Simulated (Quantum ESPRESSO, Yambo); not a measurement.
Related calculations, starting from AgBr (Bromargyrite).

```xyz
2
Lattice="0.0000 2.8872 2.8872 2.8873 0.0000 2.8872 2.8873 2.8873 0.0000" Properties=species:S:1:pos:R:3 pbc="T T T"
Ag    0.0000    0.0000    0.0000
Br    2.8873    2.8873    2.8873
```

The cell and positions come from the Crystallography Open Database and are kept as given unless a step says otherwise.

G0W0 on PBE (4×4×4 mesh, Godby-Needs plasmon pole) with the screening cutoff raised and the other setting held. Program: Yambo 5.3.0.

```
                             run  1000 × cutoff^(−3/2) (eV^(−3/2))  G0W0 gap (eV)
161 bands, screening to 442.2 eV                            0.1075          2.098
161 bands, screening to 353.7 eV                            0.1503          2.093
161 bands, screening to 285.7 eV                            0.2071          2.084
 161 bands, screening to 88.4 eV                             1.203          2.015
```

Fit the values against 1000 × cutoff^(−3/2) by a straight line and predict the withheld run, 161 bands, screening to 142.9 eV (1000 × cutoff^(−3/2) = 0.5854). How good is the prediction?

Least squares: the means are x = 0.417 and y = 2.073 eV; Σ(x − x̄)(y − ȳ) = -0.06114 and Σ(x − x̄)² = 0.829, so the slope is -0.07375.

G0W0: 2.103 −0.0738 x eV, with an r.m.s. residual of 0.002 eV. It predicts 2.060 eV; the run gave 2.046 eV, a miss of −0.014 eV, 17 % of the range of the series. The form is too simple for this series: the cheapest rung is not yet where the law holds.

An intercept here is a limit in this one setting alone. Bands and cutoff are coupled, so one setting never gives the basis limit.

Limits: not at the basis limit; d shell near the gap, gap tends to lie low; no spin-orbit coupling; coarse k mesh.

Measured cost of this study's runs, whether or not they are used above (PBE, AgBr, 2 atoms, cutoff 76 Ry), all on 4 MPI ranks of Arm Neoverse V2, shared host:

| program | run | k-mesh | bands | wall time |
| --- | --- | --- | --- | --- |
| Quantum ESPRESSO's pw.x | SCF | 6×6×6 | – | 5.9 s |
| Quantum ESPRESSO's pw.x | states at fixed density | 4×4×4 | 585 | 1.7 min |

Each time is that of one step. Some steps read the files of earlier runs, which need not all be listed here.

[Paths, hosts, dates, memory and timing lines, banners, echoed tables and standing remarks are left out of the program output.]

[Logs are printed without paths, hosts, clocks, repeated set-up lines and the standing remarks that a program may print on its own settings, such as how far it seeks lower states.]

[Runs of the session that timed out or met a known fault of the program may be left out.]

[Hosts, paths, dates, database ids (printed as entryN), source tags and the programs' standing remarks are cut or masked in the printed files.]

[This study's Quantum ESPRESSO runs used version 7.5.]
